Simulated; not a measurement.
# The energy per atom of Sc (hcp)

A reference phase for chemical potentials: Sc (hcp).

Calculated with an electronic-structure code; plane-wave PAW DFT, PBE; relaxation of a reference phase for chemical potentials; PAW set soft_1.

**1. The structure**

Symmetry: P6_3/mmc, No. 194, hexagonal system. Conventional cell: a = 3.309 Å, b = 3.309 Å, c = 5.273 Å, α = 90.00°, β = 90.00°, γ = 120.00°. Sc has 12 Sc at 3.26 to 3.31 Å nearest.

**2. Reference phase**

Lattice and positions are set free, within the symmetry that the program keeps.

Contents of pbe/input.yaml:

```yaml
crystal:
  lattice:
    - [3.309, 0.0, 0.0]
    - [-1.6545, 2.8656780611, 0.0]
    - [0.0, 0.0, 5.2733]
  atoms:
    - { symbol: Sc, position: [0.3333333333, 0.6666666667, 0.25] }
    - { symbol: Sc, position: [0.6666666667, 0.3333333333, 0.75] }
basis:
  ecutwfc: 420
  xc_grid: 2
hamiltonian:
  xc: pbe
  pseudopotentials: { kind: paw, paw: { folder: soft_1 } }
kpoints:
  mp_grid: { grid: [13, 13, 8] }
scf:
  occupations: { method: fermi_dirac, width: 0.05 }
  max_iter: 150
output:
  forces: true
  stress: true
relax:
  f_tol: 0.01
  max_steps: 60
  cell: {}
checkpoint:
  write: "../pbe.run"
  compress: false
  write_wavefunctions: false
  write_every: 100000
```

Run with:

```sh
> dft run input.yaml --threads 2 --pin off --max-ram 7536MiB --backend cpu --events-out ev --progress --plain --runs-dir out
```

Numbers of over 12 decimals in the logs are rounded to 6 here.

The program printed:

```text
[... repeated set-up lines and file paths are left out, and long positions are rounded to six places ...]
Engine: dft, aarch64-unknown-linux-gnu
Pseudopotentials: kind: paw
Pseudopotential: Sc, paw, valence charge 11, recommended cutoff 420 eV (normal), soft_1/Sc.paw
Functional definition: PBE
  parameter kappa = 0.804
  parameter beta = 0.066725
  exchange = pbe_x(kappa = kappa, mu = beta*pi^2/3)
  correlation = pbe_c(beta = beta)
Crystal: 2 atoms, lattice volume = 50.004 Å³
Basis set: ecut = 420 eV, 989 PW (Γ), exchange–correlation on 48×48×72 points (8 copies of the dense FFT grid, shifted against one another)
Bands: 15, of which v1, the nominal top of the filled ones, is band 11 counted from 1 (10 counted from 0)
Symmetry: 24 space group operations
Space group: P63/mmc (ITA 194), of the structure as read, at distance tolerance 3.7e-5 Å
k-points: 105 of 1352
Non-local potential: Sc, projectors of the file, l = 0: 3, l = 1: 2, l = 2: 3, l = 3: 1
PAW form: soft (Blöchl's): semilocal exchange-correlation on the pseudo side does not see the compensation charge
PAW one-centre angular grid: Sc, 590 points (default); XC on 64 Gauss nodes
Initial density: superposition of atomic densities (chi_scale 0.1, normalization cell)
Initial wavefunctions: pseudopotential atomic-orbital guess
Functional: x = pbe(κ = 0.804, μ = 0.219515), c = pbe(β = 0.066725)
SCF iter   1: F=—  HF=-4271.745861 eV  |F-HF|=—  |Δ(HF+E_count)|=         —  Δρ=2.33e-2  dr2=3.67e-1  ethr=3.10e-3  ⟨swp⟩=3.5  Hψ=6031  notcnv=0
preconditioner: auto → none  [metal: Δε(μ)=0.012 eV  Ē_g=2.632 eV  σ=0.050 eV  W_gap=0.06  n_scr=8 (ndim 8)  ℏωp=12.9 eV  f_vac=0.000  D(μ)=4.34/eV (n_scr^D=42)  sad-step TF]
SCF iter   2: F=—  HF=-4271.670421 eV  |F-HF|=—  |Δ(HF+E_count)|=   7.54e-2  Δρ=1.39e-2  dr2=1.39e-1  ethr=1.67e-3  ⟨swp⟩=2.0  Hψ=2765  notcnv=0
SCF iter   3: F=—  HF=-4271.632070 eV  |F-HF|=—  |Δ(HF+E_count)|=   3.84e-2  Δρ=9.67e-4  dr2=2.99e-4  ethr=6.34e-4  ⟨swp⟩=3.0  Hψ=2915  notcnv=0
SCF iter   4: F=—  HF=-4271.632354 eV  |F-HF|=—  |Δ(HF+E_count)|=   2.84e-4  Δρ=7.08e-5  dr2=1.16e-6  ethr=1.36e-6  ⟨swp⟩=2.7  Hψ=2752  notcnv=0
SCF iter   5: F=—  HF=-4271.632337 eV  |F-HF|=—  |Δ(HF+E_count)|=   1.69e-5  Δρ=1.86e-5  dr2=1.63e-7  ethr=5.28e-9  ⟨swp⟩=2.1  Hψ=2732  notcnv=0
SCF iter   6: F=-4271.632337 eV  HF=-4271.632337 eV  |F-HF|=1.48e-10  |Δ(HF+E_count)|=   5.84e-8  Δρ=1.57e-6  dr2=1.06e-9  ethr=4.55e-10  ⟨swp⟩=3.5  Hψ=4474  notcnv=0
SCF 1 converged in 6 iterations: F = -4271.632337 eV  dr2 = 1.06e-9
  greatest PAW one-centre occupation: 0.998 electrons in one spin orbital (limit 2), on the Sc atom at site 1 (counted from 0), in its partial waves of l = 0
relax step   1: F+E_penalty+E_count = -4271.63233691 eV  Δ(F+E_penalty+E_count) = +0.000e0 eV  max|allowed force component| = 9.714e-17 eV/Å  Δτ_max = 0.0000 Å  P = -0.695 GPa  Ω = 50.004 Å³  (6 SCF iters, dr2 threshold 1.00e-7 eV, accepted)
[... the SCF cycles and remarks between the steps are left out from here to the last step ...]
relax step   2: F+E_penalty+E_count = -4271.63768377 eV  Δ(F+E_penalty+E_count) = -5.347e-3 eV  max|allowed force component| = 2.220e-16 eV/Å  Δτ_max = 0.0000 Å  P = +0.121 GPa  Ω = 49.203 Å³  energy of the carried Pulay correction = +2.205e-5 eV  (6 SCF iters, dr2 threshold 2.00e-7 eV, accepted)
relax step   3: F+E_penalty+E_count = -4271.63790086 eV  Δ(F+E_penalty+E_count) = -2.171e-4 eV  max|allowed force component| = 6.939e-17 eV/Å  Δτ_max = 0.0000 Å  P = -0.033 GPa  Ω = 49.330 Å³  energy of the carried Pulay correction = +1.808e-5 eV  (6 SCF iters, dr2 threshold 1.48e-7 eV, accepted)
Initial wavefunctions: pseudopotential atomic-orbital guess (no wavefunctions were taken with the density)
iter 1 solved again at ethr=4.53e-9 eV; its pass at ethr=3.10e-3 eV (dr2=9.96e-7 eV) is discarded
SCF iter   1: F=—  HF=-4271.637915 eV  |F-HF|=—  |Δ(HF+E_count)|=         —  Δρ=2.02e-5  dr2=1.07e-8  ethr=4.53e-9  ⟨swp⟩=3.3  Hψ=10714  notcnv=0
SCF iter   2: F=—  HF=-4271.637881 eV  |F-HF|=—  |Δ(HF+E_count)|=   3.40e-5  Δρ=1.01e-5  dr2=2.54e-9  ethr=4.88e-11  ⟨swp⟩=2.0  Hψ=2649  notcnv=0
SCF iter   3: F=—  HF=-4271.637881 eV  |F-HF|=—  |Δ(HF+E_count)|=   1.20e-7  Δρ=5.35e-7  dr2=4.44e-11  ethr=1.15e-11  ⟨swp⟩=2.4  Hψ=2571  notcnv=0
iter 4 did not close the SCF: its close was put off for the readings that it lacked (scf_convergence_deferred on its scf_iter line)
SCF iter   4: F=-4271.637881 eV  HF=-4271.637881 eV  |F-HF|=2.27e-11  |Δ(HF+E_count)|=  2.50e-10  Δρ=1.51e-7  dr2=1.61e-12  ethr=1.00e-12  ⟨swp⟩=1.8  Hψ=1811  notcnv=0
iter 5 did not close the SCF: its close was put off for the readings that it lacked (scf_convergence_deferred on its scf_iter line)
SCF iter   5: F=-4271.637881 eV  HF=-4271.637881 eV  |F-HF|=1.82e-12  |Δ(HF+E_count)|=  2.36e-11  Δρ=2.83e-8  dr2=8.00e-14  ethr=1.00e-12  ⟨swp⟩=1.0  Hψ=1575  notcnv=0
iter 6 did not close the SCF: its close was put off for the readings that it lacked (scf_convergence_deferred on its scf_iter line)
SCF iter   6: F=-4271.637881 eV  HF=-4271.637881 eV  |F-HF|=9.09e-13  |Δ(HF+E_count)|=  9.09e-13  Δρ=2.17e-9  dr2=9.04e-16  ethr=1.00e-12  ⟨swp⟩=1.0  Hψ=1575  notcnv=0
iter 7 did not close the SCF: its close was put off for the readings that it lacked (scf_convergence_deferred on its scf_iter line)
SCF iter   7: F=-4271.637881 eV  HF=-4271.637881 eV  |F-HF|=1.82e-12  |Δ(HF+E_count)|=  1.82e-12  Δρ=3.64e-10  dr2=4.56e-17  ethr=1.00e-12  ⟨swp⟩=1.0  Hψ=1575  notcnv=0
SCF iter   8: F=-4271.637881 eV  HF=-4271.637881 eV  |F-HF|=1.82e-12  |Δ(HF+E_count)|=  9.09e-13  Δρ=4.20e-11  dr2=3.23e-19  ethr=1.00e-12  ⟨swp⟩=1.0  Hψ=3570  notcnv=0
SCF 4 converged in 8 iterations: F = -4271.637881 eV  dr2 = 3.23e-19
relax step   4: F+E_penalty+E_count = -4271.63788088 eV  Δ(F+E_penalty+E_count) = +1.998e-5 eV  max|allowed force component| = 7.864e-17 eV/Å  Δτ_max = 0.0000 Å  P = -0.033 GPa  Ω = 49.330 Å³  stress off target by 4.66e-2 GPa  SCF on the basis re-selected at this cell (its energy is not comparable with the rows above)  (8 SCF iters)
basis re-selected at this cell: Δ(F+E_penalty+E_count) = +1.998e-5 eV, ΔP = +0.000 GPa vs the last step (what re-selecting the basis moved, of the pressure what is left beyond the Pulay correction that the steps carried, after the strain that the cell walked [...]
SCF converged after 8 iterations
Free energy (F): -4271.637881 eV
Harris-Foulkes:  -4271.637881 eV  (|F-HF|=1.82e-12)
Internal energy: -4271.603039 eV  (E = F + TS)
E sigma→0 (E₀):  -4271.620460 eV
Entropy (-TS):   -0.034842 eV (-17.421 meV/atom)
Fermi energy:    9.112983 eV
--- Per-component energies (eV) ---
  E_band       = -340.623620
  E_kinetic    = 412.328943
  E_local      = -1696.855081  (includes V_loc(G=0)·N_el)
  E_nonlocal   = 286.808144
  E_hartree    = 606.443976
  E_xc         = -170.232435
  E_vxc        = -209.072718  (∫ρ·V_xc dr)
  E_paw        = -1981.927523  (= ΣΔE_a)
  E_vpaw       = -346.720948  (= ΣTr[D̂ρ^β])
  E_aug_tail   = 0.000088  (compensation charges beyond the density's cutoff)
  E_ewald      = -1728.169152
  E_smearing   = -0.034842  (= −TS)
  E_closure    = 0.000000  (closes the sum)
  Σ components = -4271.637881   (vs F -4271.637881, Δ=0.00e0)
--- Forces (eV/Å), atoms counted from 1 ---
  atom   1  Sc     0.00000000    -0.00000000     0.00000000
  atom   2  Sc     0.00000000     0.00000000     0.00000000
  max |Σ_I F_I| component: 9.25e-18 eV/Å
--- Stress (GPa, compression-positive) ---
       -0.046605       0.000000       0.000000
        0.000000      -0.046605       0.000000
        0.000000       0.000000      -0.004636
  P = ⅓ Tr σ = -0.0326 GPa (-0.326 kbar)
--- Relaxed structure (3 steps of the walk, 3 accepted, 1 SCFs on fresh bases) ---
  F+E_penalty+E_count = -4271.63788088 eV   max|allowed force component| = 7.864e-17 eV/Å   (the final SCF, on the basis selected at the relaxed cell)
  cell:  # Å, volume = 49.3305 Å³
    - [3.320655, 0, 0.0]
    - [-1.660328, 2.875772, 0.0]
    - [0.0, 0.0, 5.165796]
  atoms:
    - { symbol: Sc, position: [0.333333, 0.666667, 0.25] }
    - { symbol: Sc, position: [0.666667, 0.333333, 0.75] }
```

It took 11 s on 2 threads of Arm Neoverse V2, shared host; peak memory 0.36 GiB; 14 s of CPU time.

The steps of the relaxation:

```
step  energy less that of the first step (eV)  largest force component (eV/Å)  pressure (GPa)  volume (Å³)
   1                                   0.0000                          0.0000           -0.69        50.00
   2                                  -0.0053                          0.0000            0.12        49.20
   3                                  -0.0056                          0.0000           -0.03        49.33
  4*                                  -0.0055                          0.0000           -0.03        49.33
```

Relaxation steps marked * repeat the geometry before them on a plane-wave basis chosen anew for their cell, so energy and pressure can jump there.

The run keeps the 24 symmetry operations that it works with, so distortions that break them were not tested.

```
conventional cell, symmetrised  before  after  change
                         a (Å)   3.309  3.321  +0.4 %
                         b (Å)   3.309  3.321  +0.4 %
                         c (Å)   5.273  5.166  -2.0 %
              volume (Å³/atom)   25.00  24.67  -1.3 %
```

Final coordinates:

```
Sc
1.0
     3.32066    0.00000    0.00000
    -1.66033    2.87577    0.00000
     0.00000    0.00000    5.16580
Sc
2
Direct
  0.33333 0.66667 0.25000
  0.66667 0.33333 0.75000
```

This step gave:

```yaml
energy_per_atom_on_the_program_s_zero: -2135.8102 eV
```

The relaxation ends with a pressure of -0.03 GPa.

**3. Results**

| Property | Result |
| --- | --- |
| volume per atom, start and end | 25.00 and 24.67 Å³ |
| cell vectors at the end, lengths | 3.321, 3.321, 5.166 Å |

What this shows: The cell shrank by 1.3 % in volume. The energy per atom is on the program's own zero and has a meaning only in differences between runs alike.

[Logs are printed without paths, hosts, clocks, repeated set-up lines and the standing remarks that a program may print on its own settings, such as how far it seeks lower states.]

[Elemental Th, Pa, Ac and Ra were run at their measured lattice, without relaxation.]

[Hosts, paths, dates, database ids (printed as entryN), source tags and the programs' standing remarks are cut or masked in the printed files.]
